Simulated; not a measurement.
# What other settings do to the phonons of Pa (I4/mmm, 1 atom in the cell), part 2 of 2

Which inputs matter for the phonons of Pa (I4/mmm, 1 atom in the cell), and which break the run?

DFT PBEsol, scalar-relativistic, plane waves, PAW.

So far, highest frequency on the path or at a solved wavevector (cm⁻¹): step 2 (phonons on a q mesh) 119.

## 4. Test: a typed displacement of 0.01 Å

The change under test: a typed displacement of 0.01 Å. A short step drowns in force noise and a long one picks up anharmonic terms. Against the base run the input also has finite displacements, to which this key belongs, in place of linear response, in a 2×2×2 supercell.

input.yaml reads:

```yaml
crystal:
  lattice:
    - [-1.9749709367, 1.9749709367, 1.5986182315]
    - [1.9749709367, -1.9749709367, 1.5986182315]
    - [1.9749709367, 1.9749709367, -1.5986182315]
  atoms:
    - { symbol: Pa, position: [0.0, 0.0, 0.0] }
kpoints:
  mp_grid: { grid: [16, 16, 16] }
hamiltonian:
  xc: pbesol
scf:
  occupations: { method: methfessel_paxton, width: 0.2 }
output:
  eigenvalues: true
phonons:
  method: fd
  supercell: [2, 2, 2]
  temperatures: { t_max: 400, t_step: 50 }
  qpath:
    path:
      - [[0.0, 0.0, 0.0], [0.0, 0.0, 0.5], [-0.5, 0.5, 0.5], [0.0, 0.0, 0.0], [0.41379782, 0.41379782, -0.41379782]]
      - [[-0.41379782, 0.58620218, 0.41379782], [-0.5, 0.5, 0.5]]
      - [[0.0, 0.0, 0.5], [0.25, 0.25, 0.25], [0.0, 0.5, 0.0], [0.0, 0.0, 0.0]]
    npoints: 10
  amplitude: 0.01
```

Command:

```console
dft run input.yaml --threads 8 --pin off --max-ram 14336MiB --backend cpu --events-out ev --progress --plain --runs-dir out
```

Numbers of over 12 decimals in the logs are rounded to 6 here.

Log:

```text
[...]
Crystal: 8 atoms, lattice volume = 199.534 Å³
Basis set: ecut = 420 eV, 3903 PW (Γ), exchange–correlation on 90×90×90 points (8 copies of the dense FFT grid, shifted against one another)
Bands: 88, of which v1, the nominal top of the filled ones, is band 52 counted from 1 (51 counted from 0)
Symmetry: 128 space group operations
k-points: 59 of 512
[...]
SCF iter   1: F=—  HF=-107734.859055 eV  |F-HF|=—  |Δ(HF+E_count)|=         —  Δρ=2.67e-7  dr2=1.04e-10  ethr=9.62e-12  ⟨swp⟩=3.0  Hψ=13100  notcnv=0
[...]
SCF iter   2: F=-107734.859055 eV  HF=-107734.859055 eV  |F-HF|=5.82e-11  |Δ(HF+E_count)|=  2.91e-11  S|Δr|=    0.00e0  Δρ=1.58e-7  dr2=3.68e-11  ethr=1.00e-12  ⟨swp⟩=3.0  Hψ=9776  notcnv=0
SCF 1 converged in 2 iterations: F = -107734.859055 eV  dr2 = 3.68e-11
[...]
Symmetry: 2 space group operations
k-points: 150 of 512 (time reversal used)
iter 1 solved again at ethr=2.70e-6 eV; its pass at ethr=3.10e-3 eV (dr2=2.81e-3 eV) is discarded
[...]
SCF iter   7: F=-107734.858813 eV  HF=-107734.858813 eV  |F-HF|=2.91e-11  |Δ(HF+E_count)|=  2.47e-10  S|Δr|=    0.00e0  Δρ=1.26e-7  dr2=5.93e-11  ethr=1.00e-12  ⟨swp⟩=3.8  Hψ=45100  notcnv=0
SCF 2 converged in 7 iterations: F = -107734.858813 eV  dr2 = 5.93e-11
[...]
SCF converged after 2 iterations
[...]
Free energy (F): -107734.859055 eV
[...]
Internal energy: -107734.856107 eV  (E = F + TS)
E sigma→0 (E₀):  -107734.858318 eV
Entropy (-TS):   -0.002947 eV (-0.368 meV/atom)
Fermi energy:    19.924580 eV
[...]
--- Band table (eV; the first three rows and the last of 59) ---
  k-point 0: bands = [... 48 lower, 19.5690, 19.6474, 20.0008, 20.0008, 20.0008, 20.0008, 20.1249, 20.1249, ... 32 higher]
  k-point 1: bands = [... 48 lower, 19.5625, 19.9033, 19.9715, 19.9715, 19.9715, 19.9715, 20.0040, 20.1143, ... 32 higher]
  k-point 2: bands = [... 48 lower, 19.5445, 19.6036, 19.9030, 19.9030, 19.9030, 19.9030, 20.0681, 20.2220, ... 32 higher]
  k-point 58: bands = [... 48 lower, 19.8147, 19.8147, 19.8927, 19.8927, 19.8927, 19.8927, 20.1168, 20.1168, ... 32 higher]
--- Phonons: 1 displaced member + reference (amplitude 0.01 Å, Σ member SCF iterations 7) ---
  symmetry images taken by strict's conditions (phonons.symmetry_images: auto; settled by no image being taken that strict refuses)
  ASR residual: 1.945e-4 → 0.000e0 eV/Å²; symmetrization residual: 2.239e-5 eV/Å²
  largest component of a force at the reference: 1.2e-29 eV/Å
  ASR residual per site (eV/Å²): 1.95e-4
  Γ frequencies (cm⁻¹): 0.00 0.00 0.00
[...]
```

Elapsed: 31 s, on 8 threads of AMD EPYC 7B13 (Zen 3), shared host; peak memory 2.7 GiB.

This step gave:

```yaml
atoms_in_the_supercell: 8
sum_rule_residual_before_enforcement: 1.95e-4 eV/Å²
mean_frequency: 71.6 cm⁻¹
```

With no gap, or one that is small against the smearing, the frequencies hang on the k mesh and the smearing, most of all near Kohn anomalies.

## 5. Test: a typed displacement of 0.03 Å

The change under test: a typed displacement of 0.03 Å. A short step drowns in force noise and a long one picks up anharmonic terms. Against the base run the input also has finite displacements, to which this key belongs, in place of linear response, in a 2×2×2 supercell.

Changes to input.yaml since step 4:

```diff
@@ -25,2 +25,2 @@
     npoints: 10
-  amplitude: 0.01
+  amplitude: 0.03
```

Log:

```text
[...]
Crystal: 8 atoms, lattice volume = 199.534 Å³
Basis set: ecut = 420 eV, 3903 PW (Γ), exchange–correlation on 90×90×90 points (8 copies of the dense FFT grid, shifted against one another)
Bands: 88, of which v1, the nominal top of the filled ones, is band 52 counted from 1 (51 counted from 0)
Symmetry: 128 space group operations
k-points: 59 of 512
[...]
SCF iter   1: F=—  HF=-107734.859055 eV  |F-HF|=—  |Δ(HF+E_count)|=         —  Δρ=2.67e-7  dr2=1.04e-10  ethr=9.62e-12  ⟨swp⟩=3.0  Hψ=13100  notcnv=0
[...]
SCF iter   2: F=-107734.859055 eV  HF=-107734.859055 eV  |F-HF|=5.82e-11  |Δ(HF+E_count)|=  2.91e-11  S|Δr|=    0.00e0  Δρ=1.58e-7  dr2=3.68e-11  ethr=1.00e-12  ⟨swp⟩=3.0  Hψ=9776  notcnv=0
SCF 1 converged in 2 iterations: F = -107734.859055 eV  dr2 = 3.68e-11
[...]
Symmetry: 2 space group operations
k-points: 150 of 512 (time reversal used)
[...]
SCF iter   8: F=-107734.856880 eV  HF=-107734.856880 eV  |F-HF|=0.00e0  |Δ(HF+E_count)|=  1.02e-10  S|Δr|=    0.00e0  Δρ=8.64e-8  dr2=2.14e-11  ethr=1.00e-12  ⟨swp⟩=5.2  Hψ=39449  notcnv=0
SCF 2 converged in 8 iterations: F = -107734.856880 eV  dr2 = 2.14e-11
[...]
SCF converged after 2 iterations
[...]
Free energy (F): -107734.859055 eV
[...]
Internal energy: -107734.856107 eV  (E = F + TS)
E sigma→0 (E₀):  -107734.858318 eV
Entropy (-TS):   -0.002947 eV (-0.368 meV/atom)
Fermi energy:    19.924580 eV
[...]
--- Band table (eV; the first three rows and the last of 59) ---
  k-point 0: bands = [... 48 lower, 19.5690, 19.6474, 20.0008, 20.0008, 20.0008, 20.0008, 20.1249, 20.1249, ... 32 higher]
  k-point 1: bands = [... 48 lower, 19.5625, 19.9033, 19.9715, 19.9715, 19.9715, 19.9715, 20.0040, 20.1143, ... 32 higher]
  k-point 2: bands = [... 48 lower, 19.5445, 19.6036, 19.9030, 19.9030, 19.9030, 19.9030, 20.0681, 20.2220, ... 32 higher]
  k-point 58: bands = [... 48 lower, 19.8147, 19.8147, 19.8927, 19.8927, 19.8927, 19.8927, 20.1168, 20.1168, ... 32 higher]
[...]
ASR residual: 1.370e-4 → 0.000e0 eV/Å²; symmetrization residual: 3.439e-4 eV/Å²
  largest component of a force at the reference: 1.2e-29 eV/Å
  ASR residual per site (eV/Å²): 1.37e-4
  Γ frequencies (cm⁻¹): 0.00 0.00 0.00
[...]
```

Elapsed: 30 s, on 8 threads; peak memory 2.7 GiB; 3.6 min of CPU time.

Numbers from this step:

```
sum-rule residual before enforcement                    : 1.37e-4 eV/Å²
highest frequency on the path or at a solved wavevector : 119.1 cm⁻¹
mean frequency                                          : 71.5 cm⁻¹
```

With no gap, or one that is small against the smearing, the frequencies hang on the k mesh and the smearing, most of all near Kohn anomalies.

## 6. Results

```json
{
 "highest frequency, base (4×4×4)": "119 cm⁻¹",
 "highest frequency, a typed displacement of 0.01 Å (2×2×2)": "119 cm⁻¹",
 "highest frequency, a typed displacement of 0.03 Å (2×2×2)": "119 cm⁻¹"
}
```

**Reading.** With a key typed from memory the run was refused at the start: a misspelt key. The volume was held at that of the database entry and not relaxed, so the modes belong to a cell under -6.10 GPa at this level. With no gap, or one that is small against the smearing, the frequencies hang on the k mesh and the smearing, most of all near Kohn anomalies. Spin-orbit coupling is left out, which can matter for the heavy elements here. These are harmonic frequencies at zero temperature: anharmonic shifts, linewidths and thermal expansion are left out.

[Logs are printed without paths, hosts, clocks, repeated set-up lines and the standing remarks that a program may print on its own settings, such as how far it seeks lower states.]

[Hosts, paths, dates, database ids (printed as entryN), source tags and the programs' standing remarks are cut or masked in the printed files.]
